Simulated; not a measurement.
# SrHgGeSe4 (Ama2): G0W0 under other settings

A base run on SrHgGeSe4 (Ama2), then changed inputs.

Program: an electronic-structure code. Level of theory: G0W0 on PBE, plane waves, PAW; PAW set soft_1. Results are calculated unless marked as measured.

### Step 1. Starting point

Symmetry: Ama2, No. 40, orthorhombic system. Conventional cell: a = 10.838 Å, b = 10.746 Å, c = 6.638 Å, α = 90.00°, β = 90.00°, γ = 90.00°. Nearest to Sr lie 8 Se at 3.15 to 3.28 Å. Ge has 4 Se at 2.35 to 2.42 Å nearest. Nearest to Hg lie 4 Se at 2.57 to 2.83 Å. Nearest to Se lie 1 Ge at 2.39 Å and 1 Hg at 2.74 Å and 2 Sr at 3.28 Å. Nearest to Se lie 1 Ge at 2.42 Å and 1 Hg at 2.57 Å and 2 Sr at 3.15 Å. Nearest to Se lie 1 Ge at 2.35 Å and 1 Hg at 2.83 Å and 2 Sr at 3.18 Å. Farther neighbours and most contacts between anions are not listed.

Geometry: measured cell, ions relaxed with PBE. The runs that relaxed it are not among those shown. Spin-orbit coupling is left out unless a step names it.

### Step 2. The base run: 2×2×2 mesh, 877 empty bands, screening to 100 eV, PAW set soft_1 files

G0W0 replaces the xc potential by the self-energy, built once from these orbitals. Only a window of levels is corrected, while the sums run over the empty bands that the input names. This step takes PAW set soft_1 files.

input.yaml reads:

```yaml
crystal:
  lattice:
    - [10.8375, 0.0, 0.0]
    - [0.0, 5.3728, 3.31885]
    - [0.0, -5.3728, 3.31885]
  atoms:
    - { symbol: Sr, position: [0.0, 0.2560433466, 0.2560433466] }
    - { symbol: Sr, position: [0.5, 0.2560433466, 0.2560433466] }
    - { symbol: Ge, position: [0.25, 0.9567885199, 0.5195787844] }
    - { symbol: Ge, position: [0.75, 0.5195787844, 0.9567885199] }
    - { symbol: Hg, position: [0.25, 0.5280692319, 0.8556187453] }
    - { symbol: Hg, position: [0.75, 0.8556187453, 0.5280692319] }
    - { symbol: Se, position: [0.0730524407, 0.1828143308, 0.7237791204] }
    - { symbol: Se, position: [0.9269475593, 0.7237791204, 0.1828143308] }
    - { symbol: Se, position: [0.4269475593, 0.1828143308, 0.7237791204] }
    - { symbol: Se, position: [0.5730524407, 0.7237791204, 0.1828143308] }
    - { symbol: Se, position: [0.25, 0.9728837483, 0.1441951116] }
    - { symbol: Se, position: [0.75, 0.1441951116, 0.9728837483] }
    - { symbol: Se, position: [0.25, 0.5501429265, 0.4178893364] }
    - { symbol: Se, position: [0.75, 0.4178893364, 0.5501429265] }
kpoints:
  mp_grid: { grid: [2, 2, 2] }
hamiltonian:
  xc: pbe
  pseudopotentials: { kind: paw, paw: { folder: soft_1 } }
scf:
  occupations: { method: fixed }
gw:
  n_empty_bands: 877
  ecut_chi: 100.0
  qp_bands: [v4, c4]
  qp_kpoints: band_edges
  screening: { model: contour_deformation }
```

On the command line:

```bash
> dft run input.yaml --threads 2 --pin off --max-ram 92160MiB --backend cuda --events-out ev --progress --plain --runs-dir out --devices 1 --max-vram 13GiB
```

Numbers of over 12 decimals in the logs are rounded to 6 here.

The program printed:

```text
GPUs: using 1 of 1 available (devices: 1).
Engine: dft, x86_64-unknown-linux-gnu
Pseudopotentials: kind: paw
Pseudopotential: Sr, paw, valence charge 10, recommended cutoff 420 eV (normal), soft_1/Sr.paw
Pseudopotential: Ge, paw, valence charge 14, recommended cutoff 420 eV (normal), soft_1/Ge.paw
Pseudopotential: Hg, paw, valence charge 20, recommended cutoff 420 eV (normal), soft_1/Hg.paw
Pseudopotential: Se, paw, valence charge 16, recommended cutoff 420 eV (normal), soft_1/Se.paw
Functional definition: PBE
  parameter kappa = 0.804
  parameter beta = 0.066725
  exchange = pbe_x(kappa = kappa, mu = beta*pi^2/3)
  correlation = pbe_c(beta = beta)
device memory: the entry about to start is reckoned to put 3.9 GiB on a device that reports 43.9 GiB free (of which the cap on the GPU budget leaves the run 13.0 GiB)
GPU FFT provider: cuFFT
GPU libraries: cuBLAS 13.8.2, cuFFT 12.4.0, cuSOLVER 12.3.4
Crystal: 14 atoms, lattice volume = 386.498 Å³
Basis set: ecut = 420 eV, 7535 PW (Γ)
Bands: 130, of which v1, the nominal top of the filled ones, is band 108 counted from 1 (107 counted from 0)
Symmetry: 4 space group operations
Space group: Ama2 (ITA 40), of the structure as read, at distance tolerance 7.3e-5 Å
k-points: 6 of 8
Non-local potential: Sr, projectors of the file, l = 0: 3, l = 1: 2, l = 2: 2
Non-local potential: Ge, projectors of the file, l = 0: 2, l = 1: 2, l = 2: 3, l = 3: 1
Non-local potential: Hg, projectors of the file, l = 0: 3, l = 1: 2, l = 2: 2, l = 3: 1
Non-local potential: Se, projectors of the file, l = 0: 2, l = 1: 2, l = 2: 3, l = 3: 1
PAW form: soft (Blöchl's): semilocal exchange-correlation on the pseudo side does not see the compensation charge
PAW one-centre angular grid: Sr, 110 points (default); XC on 64 Gauss nodes
PAW one-centre angular grid: Ge, 590 points (default); XC on 64 Gauss nodes
PAW one-centre angular grid: Hg, 590 points (default); XC on 64 Gauss nodes
PAW one-centre angular grid: Se, 590 points (default); XC on 64 Gauss nodes
Initial density: superposition of atomic densities (chi_scale 0.1, normalization cell, long waves kept (reshape's long-wave potential 0.01 eV rms))
Initial wavefunctions: pseudopotential atomic-orbital guess
GPU buffer pool allocated for 151875 grid points (all kernels)
GPU transforms: local potential and band sums: pruned to the plane-wave sphere, on 75×45×45
Functional: x = pbe(κ = 0.804, μ = 0.219515), c = pbe(β = 0.066725)
SCF iter   1: F=—  HF=-87077.200748 eV  |F-HF|=—  |Δ(HF+E_count)|=         —  Δρ=4.05e-2  dr2=1.16e1  ethr=3.10e-3  ⟨swp⟩=6.5  Hψ=2537  notcnv=0  defer=112
preconditioner: auto → Resta (q_TF=auto, 2.476 Å⁻¹)  ε∞=4.6  [insulator: Δε(μ)=0.895 eV  Ē_g=9.103 eV  n_scr=98 (ndim 8)  ℏωp=17.3 eV  f_vac=0.062  ε∞_Penn≈4.6]
[...]
NSCF: frozen V_eff on 1 k-points
SCF converged after 11 iterations
Free energy (F): -87073.106208 eV
Harris-Foulkes:  -87073.106208 eV  (|F-HF|=4.97e-8)
Internal energy: -87073.106208 eV  (E = F + TS)
E sigma→0 (E₀):  -87073.106208 eV
Fermi energy:    7.327226 eV
--- Per-component energies (eV) ---
  E_band       = -4664.202243
  E_kinetic    = 2688.244571
  E_local      = -36330.921456  (includes V_loc(G=0)·N_el)
  E_nonlocal   = -1765.493586
  E_hartree    = 17748.281841
  E_xc         = -1596.838328
  E_vxc        = -1665.429889  (∫ρ·V_xc dr)
  E_paw        = -46364.562415  (= ΣΔE_a)
  E_vpaw       = -3087.168214  (= ΣTr[D̂ρ^β])
  E_aug_tail   = -0.001997  (compensation charges beyond the density's cutoff)
  E_ewald      = -21451.814837
  E_smearing   = -0.000000  (= −TS)
  E_closure    = -0.000000  (closes the sum)
  Σ components = -87073.106208   (vs F -87073.106208, Δ=0.00e0)
--- Band table (eV; the first three rows and the last of 6) ---
  k-point 0: bands = [... 104 lower, 6.7880, 6.8119, 6.8815, 6.9276, 8.7138, 9.2301, 9.6663, 10.1852, ... 18 higher]
  k-point 1: bands = [... 104 lower, 6.3749, 6.6398, 6.6781, 6.7549, 8.6975, 9.3297, 9.4456, 10.0309, ... 18 higher]
  k-point 2: bands = [... 104 lower, 6.8373, 6.8876, 7.1171, 7.3272, 8.4482, 9.4679, 9.9074, 10.0456, ... 18 higher]
  k-point 5: bands = [... 104 lower, 6.5325, 6.5325, 7.1821, 7.1821, 9.0400, 9.0400, 10.0635, 10.0635, ... 18 higher]
--- G₀W₀: contour deformation, 7 samples at zero and on the imaginary axis and 1 off it, 8 q-points, 877 empty bands' worth ---
  eigenvalues of the whole cell's RPA ε∞ on this k-mesh (on a slab, of 1 + 4πα/V) = 6.6702, 7.5376, 10.4379; static W/v taken at q = 0 is 0.111175
  bands read: the sum over 985 bands ends inside a degenerate multiplet in 2 slots, whose members it reads at an even weight; the widest, k=3: bands 985 to 986 (counted from 1) at 1/2 each
  gw.qp_kpoints: band_edges: 6 of 6 stored k-points solved, in 1 pass; an edge of the gap read off the rows below is read off those points alone
    ik  band        ε_KS         Σx   Σc(E_QP)       V_xc       Z   E_QP_lin       E_QP  E_QP is
     0   105      6.7880   -17.9458     2.0070   -15.3622  0.7399     6.2021     6.2114  root
     0   106      6.8119   -17.8867     1.8866   -15.4628  0.7380     6.2666     6.2747  root
     0   107      6.8815   -17.9964     1.8522   -15.6095  0.7422     6.3393     6.3468  root
     0   108      6.9276   -18.1989     1.8839   -15.7408  0.7460     6.3455     6.3535  root
     0   109      8.7138   -10.9576    -3.3811   -14.6569  0.7711     9.0337     9.0320  root
     0   110      9.2301   -10.8650    -3.4942   -14.7346  0.7590     9.6085     9.6054  root
     0   111      9.6663   -11.4776    -3.6911   -15.5435  0.7533    10.0428    10.0412  root
     0   112     10.1852   -11.2708    -3.9299   -15.6216  0.7331    10.6122    10.6061  root
[...]
5   109      9.0400   -10.7787    -3.4214   -14.5211  0.7575     9.3635     9.3610  root
     5   110      9.0400   -10.7787    -3.4214   -14.5211  0.7575     9.3635     9.3610  root
     5   111     10.0635   -10.4477    -3.7964   -14.5975  0.7569    10.4204    10.4169  root
     5   112     10.0635   -10.4477    -3.7964   -14.5975  0.7569    10.4204    10.4169  root
```

Wall time 34 s (1 × NVIDIA H100 80GB HBM3 (shared by 6 runs) with 2 threads of AMD EPYC 7R13 (Zen 3), shared host); peak memory 3 GiB; 53 s of CPU time.

The column dr2 measures how far the density is from self-consistency, as an energy; F and HF (Harris–Foulkes) agree once it is small.

Numbers from this step:

```
bands summed                                 : 985
RPA ε∞ on this mesh (eigenvalues)            : 6.670, 7.538, 10.44
plane waves in the screening matrix          : 889
q-points in the mesh                         : 8
G0W0 gap on the mesh                         : 1.915 eV
k of the valence top                         : 0, -0.5, -0.5
k of the conduction bottom                   : 0, -0.5, -0.5
starting gap on the mesh                     : 1.121 eV
Z at the valence top                         : 0.7404
Z at the conduction bottom                   : 0.7681
least direct G0W0 gap on the computed points : 1.915 eV
```

The gap on the mesh goes from 1.12 eV to 1.92 eV, a correction of +0.79 eV. Between the two edge states, bare exchange in place of the xc potential would open the gap by 5.99 eV, and correlation takes back 5.20 eV.

### Step 3. Variant: larger pair-density box

input.yaml, as its differences from that of step 2:

```diff
@@ -29,3 +29,3 @@
   n_empty_bands: 877
-  ecut_chi: 100.0
+  ecut_chi: 100
   qp_bands: [v4, c4]
@@ -33 +33,2 @@
   screening: { model: contour_deformation }
+  ecutfock_ratio: 2
```

The program printed:

```text
GPUs: using 1 of 1 available (devices: 1).
[...]
GPU FFT provider: cuFFT
GPU libraries: cuBLAS 13.8.2, cuFFT 12.4.0, cuSOLVER 12.3.4
Crystal: 14 atoms, lattice volume = 386.498 Å³
Basis set: ecut = 420 eV, 7535 PW (Γ)
Bands: 130, of which v1, the nominal top of the filled ones, is band 108 counted from 1 (107 counted from 0)
[... 1 set-up line as in the run before ...]
[...]
k-points: 6 of 8
[...]
GPU buffer pool allocated for 151875 grid points (all kernels)
[...]
SCF iter   1: F=—  HF=-87077.200748 eV  |F-HF|=—  |Δ(HF+E_count)|=         —  Δρ=4.05e-2  dr2=1.16e1  ethr=3.10e-3  ⟨swp⟩=6.5  Hψ=2537  notcnv=0  defer=112
[...]
SCF iter  11: F=-87073.106208 eV  HF=-87073.106208 eV  |F-HF|=4.97e-8  |Δ(HF+E_count)|=   5.63e-7  Δρ=2.84e-6  dr2=5.65e-8  ethr=4.63e-11  ⟨swp⟩=13.7  Hψ=4057  notcnv=0
SCF 1 converged in 11 iterations: F = -87073.106208 eV  dr2 = 5.65e-8
[...]
NSCF: frozen V_eff on 6 k-points
[...]
G₀W₀ screening: q 1/6
[... further progress lines ...]
[...]
SCF converged after 11 iterations
Free energy (F): -87073.106208 eV
[...]
Internal energy: -87073.106208 eV  (E = F + TS)
E sigma→0 (E₀):  -87073.106208 eV
Fermi energy:    7.327226 eV
[...]
--- Band table (eV; the first three rows and the last of 6) ---
  k-point 0: bands = [... 104 lower, 6.7880, 6.8119, 6.8815, 6.9276, 8.7138, 9.2301, 9.6663, 10.1852, ... 18 higher]
  k-point 1: bands = [... 104 lower, 6.3749, 6.6398, 6.6781, 6.7549, 8.6975, 9.3297, 9.4456, 10.0309, ... 18 higher]
  k-point 2: bands = [... 104 lower, 6.8373, 6.8876, 7.1171, 7.3272, 8.4482, 9.4679, 9.9074, 10.0456, ... 18 higher]
  k-point 5: bands = [... 104 lower, 6.5325, 6.5325, 7.1821, 7.1821, 9.0400, 9.0400, 10.0635, 10.0635, ... 18 higher]
[...]
0   105      6.7880   -17.9458     2.0070   -15.3622  0.7399     6.2021     6.2114  root
     0   106      6.8119   -17.8867     1.8866   -15.4628  0.7380     6.2666     6.2747  root
     0   107      6.8815   -17.9964     1.8522   -15.6095  0.7422     6.3393     6.3468  root
     0   108      6.9276   -18.1989     1.8839   -15.7408  0.7460     6.3455     6.3535  root
     0   109      8.7138   -10.9576    -3.3811   -14.6569  0.7711     9.0337     9.0320  root
     0   110      9.2301   -10.8650    -3.4942   -14.7346  0.7590     9.6085     9.6054  root
     0   111      9.6663   -11.4776    -3.6911   -15.5435  0.7533    10.0428    10.0412  root
     0   112     10.1852   -11.2708    -3.9299   -15.6216  0.7331    10.6122    10.6061  root
[...]
5   109      9.0400   -10.7787    -3.4214   -14.5211  0.7575     9.3635     9.3610  root
     5   110      9.0400   -10.7787    -3.4214   -14.5211  0.7575     9.3635     9.3610  root
     5   111     10.0635   -10.4477    -3.7964   -14.5975  0.7569    10.4204    10.4169  root
     5   112     10.0635   -10.4477    -3.7964   -14.5975  0.7569    10.4204    10.4169  root
```

It took 42 s on 1 × NVIDIA H100 80GB HBM3 (shared by 6 runs) with 2 threads; peak memory 2.9 GiB; 60 s of CPU time.

The G0W0 gap on the mesh is 1.915 eV.

Against the base:

| setting | base | variant |
| --- | --- | --- |
| ecutfock ratio | - | 2 |

| quantity | variant | base |
| --- | --- | --- |
| starting gap on the mesh | 1.121 | 1.121 |
| G0W0 gap on the mesh | 1.915 | 1.915 |
| least direct G0W0 gap on the computed points | 1.915 | 1.915 |
| Z at the valence top | 0.740 | 0.740 |
| Z at the conduction bottom | 0.768 | 0.768 |

### Step 4. Variant: guard bands

input.yaml, as its differences from that of step 3:

```diff
@@ -28,4 +28,4 @@
 gw:
-  n_empty_bands: 877
-  ecut_chi: 100
+  n_empty_bands: 627
+  ecut_chi: 80
   qp_bands: [v4, c4]
@@ -33,2 +33,2 @@
   screening: { model: contour_deformation }
-  ecutfock_ratio: 2
+  n_guard_bands: 12
```

The program printed:

```text
GPUs: using 1 of 1 available (devices: 1).
[...]
GPU FFT provider: cuFFT
GPU libraries: cuBLAS 13.8.2, cuFFT 12.4.0, cuSOLVER 12.3.4
Crystal: 14 atoms, lattice volume = 386.498 Å³
Basis set: ecut = 420 eV, 7535 PW (Γ)
Bands: 130, of which v1, the nominal top of the filled ones, is band 108 counted from 1 (107 counted from 0)
[... 1 set-up line as in the run before ...]
[...]
k-points: 6 of 8
[...]
GPU buffer pool allocated for 151875 grid points (all kernels)
[...]
SCF iter   1: F=—  HF=-87077.200748 eV  |F-HF|=—  |Δ(HF+E_count)|=         —  Δρ=4.05e-2  dr2=1.16e1  ethr=3.10e-3  ⟨swp⟩=6.5  Hψ=2537  notcnv=0  defer=112
[...]
SCF iter  11: F=-87073.106208 eV  HF=-87073.106208 eV  |F-HF|=4.97e-8  |Δ(HF+E_count)|=   5.63e-7  Δρ=2.84e-6  dr2=5.65e-8  ethr=4.63e-11  ⟨swp⟩=13.7  Hψ=4057  notcnv=0
SCF 1 converged in 11 iterations: F = -87073.106208 eV  dr2 = 5.65e-8
[...]
G₀W₀ screening: q 1/6
[... further progress lines ...]
[...]
SCF converged after 11 iterations
Free energy (F): -87073.106208 eV
[...]
Internal energy: -87073.106208 eV  (E = F + TS)
E sigma→0 (E₀):  -87073.106208 eV
Fermi energy:    7.327226 eV
[...]
--- Band table (eV; the first three rows and the last of 6) ---
  k-point 0: bands = [... 104 lower, 6.7880, 6.8119, 6.8815, 6.9276, 8.7138, 9.2301, 9.6663, 10.1852, ... 18 higher]
  k-point 1: bands = [... 104 lower, 6.3749, 6.6398, 6.6781, 6.7549, 8.6975, 9.3297, 9.4456, 10.0309, ... 18 higher]
  k-point 2: bands = [... 104 lower, 6.8373, 6.8876, 7.1171, 7.3272, 8.4482, 9.4679, 9.9074, 10.0456, ... 18 higher]
  k-point 5: bands = [... 104 lower, 6.5325, 6.5325, 7.1821, 7.1821, 9.0400, 9.0400, 10.0635, 10.0635, ... 18 higher]
[...]
0   105      6.7880   -17.9458     2.1187   -15.3622  0.7408     6.3172     6.3230  root
     0   106      6.8119   -17.8867     1.9882   -15.4628  0.7391     6.3712     6.3763  root
     0   107      6.8815   -17.9964     1.9667   -15.6095  0.7432     6.4568     6.4612  root
     0   108      6.9276   -18.1989     1.9976   -15.7408  0.7470     6.4623     6.4672  root
     0   109      8.7138   -10.9576    -3.2762   -14.6569  0.7719     9.1399     9.1369  root
     0   110      9.2301   -10.8650    -3.3802   -14.7346  0.7597     9.7249     9.7195  root
     0   111      9.6663   -11.4776    -3.5810   -15.5435  0.7542    10.1550    10.1512  root
     0   112     10.1852   -11.2708    -3.8140   -15.6216  0.7339    10.7328    10.7220  root
[...]
5   109      9.0400   -10.7787    -3.3143   -14.5211  0.7582     9.4730     9.4681  root
     5   110      9.0400   -10.7787    -3.3143   -14.5211  0.7582     9.4730     9.4681  root
     5   111     10.0635   -10.4477    -3.6907   -14.5975  0.7578    10.5286    10.5226  root
     5   112     10.0635   -10.4477    -3.6907   -14.5975  0.7578    10.5286    10.5226  root
```

It took 34 s on 1 × NVIDIA H100 80GB HBM3 (shared by 6 runs) with 2 threads; peak memory 2.4 GiB; 41 s of CPU time.

The G0W0 gap on the mesh is 1.903 eV.

Against the base:

| setting | base | variant |
| --- | --- | --- |
| empty bands | 877 | 627 |
| screening cutoff (eV) | 100.0 | 80 |
| n guard bands | - | 12 |

| quantity | variant | base |
| --- | --- | --- |
| starting gap on the mesh | 1.121 | 1.121 |
| G0W0 gap on the mesh | 1.903 | 1.915 |
| least direct G0W0 gap on the computed points | 1.903 | 1.915 |
| Z at the valence top | 0.742 | 0.740 |
| Z at the conduction bottom | 0.769 | 0.768 |

### Step 5. Results

| Quantity | Value |
| --- | --- |
| base | 1.92 eV, 34 s |
| larger pair-density box | 1.92 eV, 42 s |
| guard bands | 1.90 eV, 34 s |

**Reading.** Larger pair-density box: the gap moves by +0.00 eV. Guard bands: the gap moves by −0.01 eV. The variant differs from the base in empty bands, screening cutoff and n guard bands together, so the change can't be laid to one of them. All runs here use a coarse mesh and modest cutoffs; they test settings and are not final values. The 2×2×2 mesh is coarse for this cell (its supercell is 13 Å along the shortest edge). The RPA ε∞ on it, from the PBE start, is 6.67, 7.54 and 10.44; such meshes misread the long-range screening, most where the gap is narrow. The many-body steps are scalar-relativistic: spin-orbit coupling is not in them.

[Paths, hosts, dates, memory and timing lines, banners, echoed tables and standing remarks are left out of the program output.]

[Logs are printed without paths, hosts, clocks, repeated set-up lines and the standing remarks that a program may print on its own settings, such as how far it seeks lower states.]

[Runs of the session that timed out or met a known fault of the program may be left out.]

[Cells called generated may have been cut or substituted from an entry of the Crystallography Open Database or the Materials Project.]

[Hosts, paths, dates, database ids (printed as entryN), source tags and the programs' standing remarks are cut or masked in the printed files.]
